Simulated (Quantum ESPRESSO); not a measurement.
# Bands by layer and vacuum level of monolayer T-MgI2, part 5 of 7

How far below the vacuum do the levels of monolayer T-MgI2 lie, and where along the normal do they sit?

Quantum ESPRESSO 7.5; DFT, PBEsol, plane waves, ultrasoft GBRV pseudopotentials, scalar-relativistic (the session's first sound run).

So far, gap on the k-mesh (eV): step 3 (relaxation) 3.60.

## 6. Projected DOS and spectra (continued)

Table of broadened DOS, unweighted empty DOS by E, zero at the valence-band maximum; read off at these points:

```csv
E (eV),"broadened DOS, unweighted empty DOS (states/eV/cell)"
-0.93,0
-0.73,0
-0.53,0
-0.33,0
-0.13,0
-0.03,0
0.07,0
0.27,0
0.47,0
0.67,0
0.87,0
1.07,0
1.27,0
1.47,0
1.67,0
1.87,0
2.07,0
2.27,0
2.47,4.0e-5
2.67,6.7e-4
2.87,0.00654
3.07,0.0371
3.27,0.126
3.47,0.276
3.67,0.488
3.87,0.862
4.07,1.38
4.27,1.68
4.47,1.60
4.67,1.47
4.87,1.46
5.07,1.55
5.27,1.85
5.47,2.29
5.67,3.04
5.87,4.02
6.07,4.50
6.27,4.41
6.47,4.45
```

Recipe: projected DOS times atomic cross section and asymmetry factor (unpolarised light, 45° from the beam), occupied states only, a Lorentzian width of 0.05 eV growing by 0 eV per eV of binding energy, and a resolution of 0.6 eV. Each atom is damped by exp[−depth/(λ cos θ)], θ = 45° from the normal, λ from the universal curve. Curves are cut 10 eV under the photon energy, above any shell that the free atom's threshold puts out of reach, or at the lower edge of the window: 10.3 eV at 21.2 eV, 13.9 eV at 150 eV, 13.9 eV at 400 eV, 13.9 eV at 1486.7 eV and 13.9 eV at 8047.8 eV. A star in tables and legends marks shells that hold the states left over by the projection (1.5 % of the filled ones), a stand-in for orbitals that the files don't project on. Matrix elements of the solid and inelastic losses aren't modelled, nor non-dipole terms, which matter above 3 keV.

Share of each shell in the spectrum's area (%), by photon energy:

```csv
shell,21.2 eV,150 eV,400 eV,1486.7 eV,8047.8 eV
I 5s,0.0,33.6,30.7,29.6,40.8
I 5p,99.7,63.1,67.3,69.5,58.8
Mg 3s,0.3,2.7,1.8,0.9,0.4
```

Cross sections used, in Mb an electron:

```csv
shell,21.2 eV,150 eV,400 eV,1486.7 eV,8047.8 eV
I 5s,-,0.030,0.0081,9.6e-4,3.8e-5
I 5p,1.9,0.016,0.0057,7.5e-4,1.8e-5
Mg 3s,0.12,0.016,0.0030,1.8e-4,2.0e-6
```

## 7. Bands by layer

The bands are solved at chosen points on the fixed potential, and their plane-wave coefficients give each state's share by layer.

bands.in reads:

```
&control
  calculation = 'bands'
  prefix = 'pes'
  outdir = './tmp'
  pseudo_dir = './pp'
  verbosity = 'high'
/
&system
  ibrav = 0
  nat = 3
  ntyp = 2
  ecutwfc = 40.0
  ecutrho = 200.0
  occupations = 'smearing'
  nbnd = 20
  smearing = 'fd'
  degauss = 0.00147
/
&electrons
  conv_thr = 1.8e-08
  mixing_beta = 0.3
  electron_maxstep = 120
  mixing_mode = 'local-TF'
  diago_full_acc = .true.
/
ATOMIC_SPECIES
I 126.9045 i_pbesol_v1.uspp.F.UPF
Mg 24.3050 mg_pbesol_v1.4.uspp.F.UPF
CELL_PARAMETERS angstrom
 4.084092820 -0.000000000 0.000000000
 -2.042046410 3.536928130 0.000000000
 0.000000000 0.000000000 18.440000000
ATOMIC_POSITIONS crystal
I 0.333333330 0.666666670 0.590738350
Mg 0.000000000 0.000000000 0.500000000
I 0.666666670 0.333333330 0.409261650
K_POINTS crystal
48
 0.33333333 0.33333333 0.00000000 1
 0.31666667 0.31666667 0.00000000 1
 0.30000000 0.30000000 0.00000000 1
 0.28333333 0.28333333 0.00000000 1
 0.26666667 0.26666667 0.00000000 1
 0.25000000 0.25000000 0.00000000 1
 ! [... 40 more points ...]
 0.36666667 0.26666667 0.00000000 1
 0.35000000 0.30000000 0.00000000 1
```

Command:

```console
$ OMP_NUM_THREADS=1 mpirun -n 4 pw.x -nk 4 -in bands.in > bands.out
```

The program printed:

```text
[banner, memory and clock lines left out]
Program PWSCF v.7.5 starts

          URL

     Atomic positions and unit cell read from directory:
     ./tmp/pes.save/

     Message from routine setup:
     using ibrav=0 with symmetry is DISCOURAGED, use correct ibrav instead

     G-vector sticks info

     bravais-lattice index     =            0
     lattice parameter (alat)  =       7.7178  a.u.
     unit-cell volume          =    1797.5433 (a.u.)^3
     number of atoms/cell      =            3
     number of atomic types    =            2
     number of electrons       =        24.00
     number of Kohn-Sham states=           20
     kinetic-energy cutoff     =      40.0000  Ry
     charge density cutoff     =     200.0000  Ry
     Exchange-correlation= SLA  PW   PSX  PSC
                           (   1   4  10   8   0   0   0)

     celldm(1)=   7.717817  celldm(2)=   0.000000  celldm(3)=   0.000000
     celldm(4)=   0.000000  celldm(5)=   0.000000  celldm(6)=   0.000000

     crystal axes: (cart. coord. in units of alat)
               a(1) = (   1.000000  -0.000000   0.000000 )
               a(2) = (  -0.500000   0.866025   0.000000 )
               a(3) = (   0.000000   0.000000   4.515079 )

     reciprocal axes: (cart. coord. in units 2 pi/alat)
               b(1) = (  1.000000  0.577350 -0.000000 )
               b(2) = (  0.000000  1.154701 -0.000000 )
               b(3) = ( -0.000000 -0.000000  0.221480 )

     PseudoPot. # 1 for I  read from file:
     ./pp/i_pbesol_v1.uspp.F.UPF
     Pseudo is Ultrasoft + core correction, Zval =  7.0
     Generated by new atomic code, or converted to UPF format
     Using radial grid of  893 points,  6 beta functions with:
                l(1) =   0
                l(2) =   0
                l(3) =   1
                l(4) =   1
                l(5) =   2
                l(6) =   2
     Q(r) pseudized with  8 coefficients,  rinner =    1.500   1.500   1.500
                                                       1.500   1.500

     PseudoPot. # 2 for Mg read from file:
     ./pp/mg_pbesol_v1.4.uspp.F.UPF
     Pseudo is Ultrasoft, Zval = 10.0
     Generated by new atomic code, or converted to UPF format
     Using radial grid of  821 points,  7 beta functions with:
                l(1) =   0
                l(2) =   0
                l(3) =   0
                l(4) =   1
                l(5) =   1
                l(6) =   2
                l(7) =   2
     Q(r) pseudized with  8 coefficients,  rinner =    1.200   1.200   1.200
                                                       1.200   1.200

     atomic species   valence    mass     pseudopotential
     I                 7.00   126.90450     I ( 1.00)
     Mg               10.00    24.30500     Mg( 1.00)

     12 Sym. Ops., with inversion, found

                                    s                        frac. trans.

      isym =  1     identity

 cryst.   s( 1) = (     1          0          0      )
                  (     0          1          0      )
                  (     0          0          1      )

 cart.    s( 1) = (  1.0000000 -0.0000000  0.0000000 )
                  (  0.0000000  1.0000000  0.0000000 )
                  (  0.0000000  0.0000000  1.0000000 )

      isym =  2     180 deg rotation - cart. axis [1,0,0]

 cryst.   s( 2) = (     1          0          0      )
                  (    -1         -1          0      )
                  (     0          0         -1      )

 cart.    s( 2) = (  1.0000000  0.0000000  0.0000000 )
                  (  0.0000000 -1.0000000  0.0000000 )
                  (  0.0000000  0.0000000 -1.0000000 )

      isym =  3     120 deg rotation - cryst. axis [0,0,1]

 cryst.   s( 3) = (     0          1          0      )
                  (    -1         -1          0      )
                  (     0          0          1      )

 cart.    s( 3) = ( -0.5000000 -0.8660254  0.0000000 )
                  (  0.8660254 -0.5000000  0.0000000 )
                  (  0.0000000  0.0000000  1.0000000 )

      isym =  4     120 deg rotation - cryst. axis [0,0,-1]

 cryst.   s( 4) = (    -1         -1          0      )
                  (     1          0          0      )
                  (     0          0          1      )

 cart.    s( 4) = ( -0.5000000  0.8660254  0.0000000 )
                  ( -0.8660254 -0.5000000  0.0000000 )
                  (  0.0000000  0.0000000  1.0000000 )

      isym =  5     180 deg rotation - cryst. axis [0,1,0]

 cryst.   s( 5) = (    -1         -1          0      )
[...]
cart.    s( 5) = ( -0.5000000 -0.8660254  0.0000000 )
[...]
isym =  6     180 deg rotation - cryst. axis [1,1,0]

 cryst.   s( 6) = (     0          1          0      )
[...]
cart.    s( 6) = ( -0.5000000  0.8660254  0.0000000 )
[...]
isym =  7     inversion

 cryst.   s( 7) = (    -1          0          0      )
[...]
cart.    s( 7) = ( -1.0000000  0.0000000  0.0000000 )
[...]
isym =  8     inv. 180 deg rotation - cart. axis [1,0,0]

 cryst.   s( 8) = (    -1          0          0      )
[...]
cart.    s( 8) = ( -1.0000000 -0.0000000  0.0000000 )
[...]
isym =  9     inv. 120 deg rotation - cryst. axis [0,0,1]

 cryst.   s( 9) = (     0         -1          0      )
[...]
cart.    s( 9) = (  0.5000000  0.8660254  0.0000000 )
[...]
isym = 10     inv. 120 deg rotation - cryst. axis [0,0,-1]

 cryst.   s(10) = (     1          1          0      )
[...]
cart.    s(10) = (  0.5000000 -0.8660254  0.0000000 )
[...]
isym = 11     inv. 180 deg rotation - cryst. axis [0,1,0]

 cryst.   s(11) = (     1          1          0      )
                  (     0         -1          0      )
                  (     0          0          1      )

 cart.    s(11) = (  0.5000000  0.8660254  0.0000000 )
                  (  0.8660254 -0.5000000  0.0000000 )
                  (  0.0000000  0.0000000  1.0000000 )

      isym = 12     inv. 180 deg rotation - cryst. axis [1,1,0]

 cryst.   s(12) = (     0         -1          0      )
                  (    -1          0          0      )
                  (     0          0          1      )

 cart.    s(12) = (  0.5000000 -0.8660254  0.0000000 )
                  ( -0.8660254 -0.5000000  0.0000000 )
                  (  0.0000000  0.0000000  1.0000000 )

   Cartesian axes

     site n.     atom                  positions (alat units)
         1        I      tau(   1) = (  -0.0000000   0.5773503   2.6672301  )
[...]
k(    8) = (   0.2166667   0.3752777   0.0000000), wk =   0.0416667
        k(    9) = (   0.2000000   0.3464102   0.0000000), wk =   0.0416667
        k(   10) = (   0.1833333   0.3175426   0.0000000), wk =   0.0416667
        k(   11) = (   0.1666667   0.2886751   0.0000000), wk =   0.0416667
        k(   12) = (   0.1500000   0.2598076   0.0000000), wk =   0.0416667
        k(   13) = (   0.1333333   0.2309401   0.0000000), wk =   0.0416667
        k(   14) = (   0.1166667   0.2020726   0.0000000), wk =   0.0416667
        k(   15) = (   0.1000000   0.1732051   0.0000000), wk =   0.0416667
        k(   16) = (   0.0833333   0.1443376   0.0000000), wk =   0.0416667
[...]
cryst. coord.
[...]
k(   41) = (   0.4666667   0.0666667   0.0000000), wk =   0.0416667
        k(   42) = (   0.4500000   0.1000000   0.0000000), wk =   0.0416667
        k(   43) = (   0.4333333   0.1333333   0.0000000), wk =   0.0416667
        k(   44) = (   0.4166667   0.1666667   0.0000000), wk =   0.0416667
        k(   45) = (   0.4000000   0.2000000   0.0000000), wk =   0.0416667
        k(   46) = (   0.3833333   0.2333333   0.0000000), wk =   0.0416667
        k(   47) = (   0.3666667   0.2666667   0.0000000), wk =   0.0416667
        k(   48) = (   0.3500000   0.3000000   0.0000000), wk =   0.0416667

     Dense  grid:    85867 G-vectors     FFT dimensions: (  36,  36, 160)

     Smooth grid:    61449 G-vectors     FFT dimensions: (  32,  32, 144)

     Dynamical RAM for                 wfc:       2.34 MB

     Dynamical RAM for     wfc (w. buffer):       2.34 MB

     Dynamical RAM for           str. fact:       2.62 MB

     Dynamical RAM for           local pot:       0.00 MB

     Dynamical RAM for          nlocal pot:       6.44 MB

     Dynamical RAM for                qrad:       3.03 MB

     Dynamical RAM for          rho,v,vnew:       8.68 MB

     Dynamical RAM for           G-vectors:       5.38 MB

     Dynamical RAM for          h,s,v(r/c):       0.07 MB

     Dynamical RAM for          <psi|beta>:       0.02 MB

     Dynamical RAM for                 psi:       4.69 MB

     Dynamical RAM for                hpsi:       4.69 MB

     Dynamical RAM for                spsi:       4.69 MB

     Dynamical RAM for      wfcinit/wfcrot:       4.70 MB

     Dynamical RAM for           addusdens:      68.78 MB

     Check: negative core charge=   -0.000002

     The potential is recalculated from file :
     ./tmp/pes.save/charge-density

     negative rho (up, down):  7.602E-05 0.000E+00
     Starting wfcs are   13 randomized atomic wfcs +    7 random wfcs

     Band Structure Calculation
     Davidson diagonalization with overlap

     Computing kpt #:     1  of    12 on this pool

     Computing kpt #:     2  of    12 on this pool

     Computing kpt #:     3  of    12 on this pool

     Computing kpt #:     4  of    12 on this pool

     Computing kpt #:     5  of    12 on this pool

     Computing kpt #:     6  of    12 on this pool

     Computing kpt #:     7  of    12 on this pool

     Computing kpt #:     8  of    12 on this pool

     Computing kpt #:     9  of    12 on this pool

     Computing kpt #:    10  of    12 on this pool

     Computing kpt #:    11  of    12 on this pool

     Computing kpt #:    12  of    12 on this pool

     ethr =  7.50E-11,  avg # of iterations = 53.9

     End of band structure calculation

          k = 0.3333 0.5774 0.0000 (  7710 PWs)   bands (ev):

   -77.4389 -44.3958 -44.3958 -44.3916 -13.8912 -13.8912  -5.9966  -5.3220
    -5.3220  -4.8145  -3.5802  -3.5802   1.7462   3.6416   3.6416   5.3585
     5.4077   5.7511   5.7511   6.0723

          k = 0.3167 0.5485 0.0000 (  7694 PWs)   bands (ev):

   -77.4389 -44.3958 -44.3957 -44.3916 -13.9111 -13.8768  -6.0093  -5.3452
    -5.2906  -4.7751  -3.6346  -3.5278   1.7482   3.5651   3.7179   5.2849
     5.3575   5.6364   5.7844   6.0747

          k = 0.3000 0.5196 0.0000 (  7698 PWs)   bands (ev):

   -77.4389 -44.3959 -44.3956 -44.3917 -13.9384 -13.8669  -6.0330  -5.3911
    -5.2121  -4.6778  -3.6944  -3.4737   1.7591   3.4735   3.8110   5.0982
     5.3122   5.5111   5.6548   6.0182

          k = 0.2833 0.4907 0.0000 (  7694 PWs)   bands (ev):

   -77.4389 -44.3959 -44.3955 -44.3917 -13.9734 -13.8624  -6.0488  -5.4306
    -5.1082  -4.5496  -3.7551  -3.4210   1.7834   3.3807   3.9059   4.9235
     5.1644   5.4382   5.4452   5.9300

          k = 0.2667 0.4619 0.0000 (  7686 PWs)   bands (ev):

   -77.4389 -44.3959 -44.3955 -44.3917 -14.0161 -13.8638  -6.0464  -5.4485
    -4.9952  -4.4047  -3.8096  -3.3721   1.8220   3.2981   3.9831   4.7743
     4.9891   5.2168   5.3355   5.8338

          k = 0.2500 0.4330 0.0000 (  7704 PWs)   bands (ev):

   -77.4389 -44.3959 -44.3954 -44.3917 -14.0660 -13.8716  -6.0223  -5.4382
    -4.8857  -4.2507  -3.8484  -3.3288   1.8735   3.2328   4.0191   4.6449
     4.8233   5.0386   5.1690   5.6799

          k = 0.2333 0.4041 0.0000 (  7692 PWs)   bands (ev):

   -77.4389 -44.3959 -44.3953 -44.3917 -14.1221 -13.8857  -5.9776  -5.3966
    -4.7902  -4.0923  -3.8599  -3.2921   1.9348   3.1889   3.9937   4.5247
     4.6747   4.9216   4.9810   5.4788

          k = 0.2167 0.3753 0.0000 (  7670 PWs)   bands (ev):

   -77.4389 -44.3958 -44.3953 -44.3917 -14.1833 -13.9056  -5.9174  -5.3230
    -4.7141  -3.9335  -3.8349  -3.2624   2.0024   3.1678   3.8985   4.4359
     4.5390   4.7998   4.8219   5.2709

          k = 0.2000 0.3464 0.0000 (  7690 PWs)   bands (ev):

[...]
4.3979   4.6532   4.7030   5.0778

          k = 0.1833 0.3175 0.0000 (  7668 PWs)   bands (ev):

[...]
4.3545   4.5588   4.6177   4.9143

          k = 0.1667 0.2887 0.0000 (  7656 PWs)   bands (ev):

[...]
4.2369   4.4993   4.6484   4.7981

          k = 0.1500 0.2598 0.0000 (  7656 PWs)   bands (ev):

[...]
4.0819   4.4476   4.7451   4.7536

          k = 0.1333 0.2309 0.0000 (  7654 PWs)   bands (ev):

[...]
3.9272   4.4053   4.7412   4.8690

          k = 0.1167 0.2021 0.0000 (  7658 PWs)   bands (ev):

[...]
3.7872   4.3944   4.7413   4.8245

          k = 0.1000 0.1732 0.0000 (  7677 PWs)   bands (ev):

[...]
3.6740   4.4229   4.6842   4.7025

          k = 0.0833 0.1443 0.0000 (  7693 PWs)   bands (ev):

[...]
3.6076   4.4428   4.5424   4.6625

[...]
k = 0.4667 0.3464 0.0000 (  7694 PWs)   bands (ev):

[...]
4.5549   5.7434   5.7536   6.2039

          k = 0.4500 0.3753 0.0000 (  7692 PWs)   bands (ev):

[...]
4.3543   5.8002   5.8032   6.3177

          k = 0.4333 0.4041 0.0000 (  7698 PWs)   bands (ev):

[...]
4.1587   5.8639   5.8664   6.3329

          k = 0.4167 0.4330 0.0000 (  7686 PWs)   bands (ev):

[...]
4.2226   5.9303   5.9415   6.1997

          k = 0.4000 0.4619 0.0000 (  7678 PWs)   bands (ev):

   -77.4389 -44.3960 -44.3954 -44.3917 -13.9716 -13.8692  -6.1923  -5.5666
    -4.8524  -4.4134  -3.6692  -3.4564   1.6269   3.5909   3.6034   4.0363
     4.5220   5.9839   5.9912   6.0521

          k = 0.3833 0.4907 0.0000 (  7678 PWs)   bands (ev):

   -77.4389 -44.3959 -44.3955 -44.3917 -13.9505 -13.8683  -6.1244  -5.4900
    -5.0352  -4.5399  -3.6816  -3.4722   1.6970   3.6049   3.6660   4.3526
     4.8656   5.8228   6.0004   6.1169

          k = 0.3667 0.5196 0.0000 (  7688 PWs)   bands (ev):

   -77.4389 -44.3959 -44.3956 -44.3917 -13.9293 -13.8709  -6.0605  -5.4125
    -5.1859  -4.6700  -3.6637  -3.4981   1.7327   3.5824   3.6977   4.7773
     5.1801   5.6975   5.9419   6.1535

          k = 0.3500 0.5485 0.0000 (  7686 PWs)   bands (ev):

   -77.4389 -44.3958 -44.3957 -44.3916 -13.9091 -13.8781  -6.0134  -5.3482
    -5.2870  -4.7734  -3.6273  -3.5343   1.7448   3.5937   3.6887   5.1935
     5.3420   5.7115   5.8140   6.1138

     XML data file, pseudopotentials, collected wavefunctions

                                        0.00s GPU  (     693 calls)
```

It took 23 s on 4 MPI ranks of Arm Neoverse V2, shared host; 90 s of CPU time.

A(k,E), total over k along the path and E. Zero: valence-band maximum.

Ten even steps from '0' (0.02 eV⁻¹) to '9' (3.70 eV⁻¹), each cell a mean:
```
543224567765456776432222236555
001222345665555644444445552000
000112333333333333112222100000
222221000133333212221000012222
000000000001110000012222221000
000000000000000000000011000000
000000000000000000000000000000
000000000000000000000000000000
000000000000000000000000000000
000000000000000000000000000000
000000011235654221110000000000
112223467899999865554443322111
555456655754335666555566555555
123443354210000133334444565321
444444421000000012321111113444
654443222111111112233221223456
333332111222222221223333333333
000000000000000000000122221100
000000000000000000000000000000
000000000000000000000000000000
000000000000000000000000000000
000000000000000000000000000000
```
Columns: k along the path (Å⁻¹) from 0 to 2.43; rows upwards: E (eV) from -6.61 to 6.42.

A(k,E), top over k along the path and E. Zero: valence-band maximum.

Ten even steps from '0' (0.01 eV⁻¹) to '9' (1.24 eV⁻¹), each cell a mean:
```
432224455443334444322122235444
001122244543334433333444441000
000011222222222232111122100000
222110000122222111110000001222
000000000001110000011111111000
000000000000000000000000000000
000000000000000000000000000000
000000000000000000000000000000
000000000000000000000000000000
000000000000000000000000000000
000000011235654321110000000000
112223467899999865554444322111
554456655653334666555555555555
123443344200000133333444554321
544333420000000002321111112445
554333211110000111233221122355
333222111112221111122333333333
000000000000000000000112211000
000000000000000000000000000000
000000000000000000000000000000
000000000000000000000000000000
000000000000000000000000000000
```
Columns: k along the path (Å⁻¹) from 0 to 2.43; rows upwards: E (eV) from -6.61 to 6.42.

A(k,E), middle over k along the path and E. Zero: valence-band maximum.

Ten even steps from '0' (0.003 eV⁻¹) to '9' (0.537 eV⁻¹), each cell a mean:
```
986546676554345544432222238999
112344455532113444556655663111
111245554323233344222322211111
655542111133233213542100014556
110000000001110000024544442111
000000000000000000000112100000
000000000000000000000000000000
000000000000000000000000000000
000000000000000000000000000000
000000000000000000000000000000
000000000012221100000000000000
111112223344444432222211111111
333333323432223333334444333333
011222233100000122223444453210
223444320000000002311100012322
553333343222122233443211112345
333333333445554433334332223333
000000000000000000000112211000
000000000000000000000000000000
000000000000000000000000000000
000000000000000000000000000000
000000000000000000000000000000
```
Columns: k along the path (Å⁻¹) from 0 to 2.43; rows upwards: E (eV) from -6.61 to 6.42.

Peaks of A(k,E) at the labelled points: for each region the eleven nearest the zero at most, each over 6 % of that point's highest, and the highest may be left out; weight and spread sum the levels within three half widths or 0.3 eV, so near peaks share levels. Peaks of the spectral function, the first 40 of 61 rows:

```csv
point,weight on,E (eV),A (1/eV),weight near the peak,rms spread of levels (eV)
K,total,-3.31,1.92,1,0
K,total,-2.65,3.57,3,0.239
K,total,-2.17,2.161,3,0.239
K,total,-0.91,3.281,2,0
K,total,4.41,1.634,1,0
K,total,6.31,3.206,2,0
K,top,-3.31,0.547,0.279,0
K,top,-2.65,1.082,0.973,0.247
K,top,-2.15,0.767,0.973,0.247
K,top,-0.91,1.056,0.643,0
K,top,4.41,0.411,0.251,0
K,top,6.31,0.859,0.536,0
K,middle,-3.31,0.249,0.132,0
K,middle,-2.65,0.468,0.296,0.123
K,middle,-0.91,0.327,0.199,0
K,middle,4.41,0.499,0.307,0
K,middle,6.31,0.842,0.525,0
Γ,total,-3.25,1.634,1,0
Γ,total,-0.81,2.182,3,0.257
Γ,total,-0.25,4.494,5,0.305
Γ,total,-0.05,4.424,4,0.145
Γ,total,4.11,1.791,1,0
Γ,total,4.85,1.909,1,0
Γ,total,5.85,2.708,2,0.116
Γ,top,-3.25,0.419,0.255,0
Γ,top,-0.81,0.671,0.963,0.251
Γ,top,-0.25,1.516,1.67,0.296
Γ,top,-0.05,1.531,1.374,0.145
Γ,top,4.11,0.487,0.274,0
Γ,top,4.85,0.5,0.267,0
Γ,top,5.89,0.686,0.466,0.108
Γ,middle,-3.25,0.47,0.293,0
Γ,middle,-0.83,0.209,0.255,0.268
Γ,middle,-0.27,0.315,0.353,0.323
Γ,middle,4.11,0.253,0.145,0
Γ,middle,4.85,0.233,0.126,0
M,total,-3.75,1.782,1,0
M,total,-3.13,1.811,1,0
M,total,-1.49,2.364,2,0.15
M,total,-1.25,2.554,3,0.285
```

(Part 5 of 7 ends here.)

[Logs are printed without paths, hosts, clocks, repeated set-up lines and the standing remarks that a program may print on its own settings, such as how far it seeks lower states.]

[Hosts, paths, dates, database ids (printed as entryN), source tags and the programs' standing remarks are cut or masked in the printed files.]

[Maps of the electrostatic potential energy from the unnamed code leave out the sawtooth potential of an applied field or a dipole correction, so their vacuum need not be flat; work functions include it.]
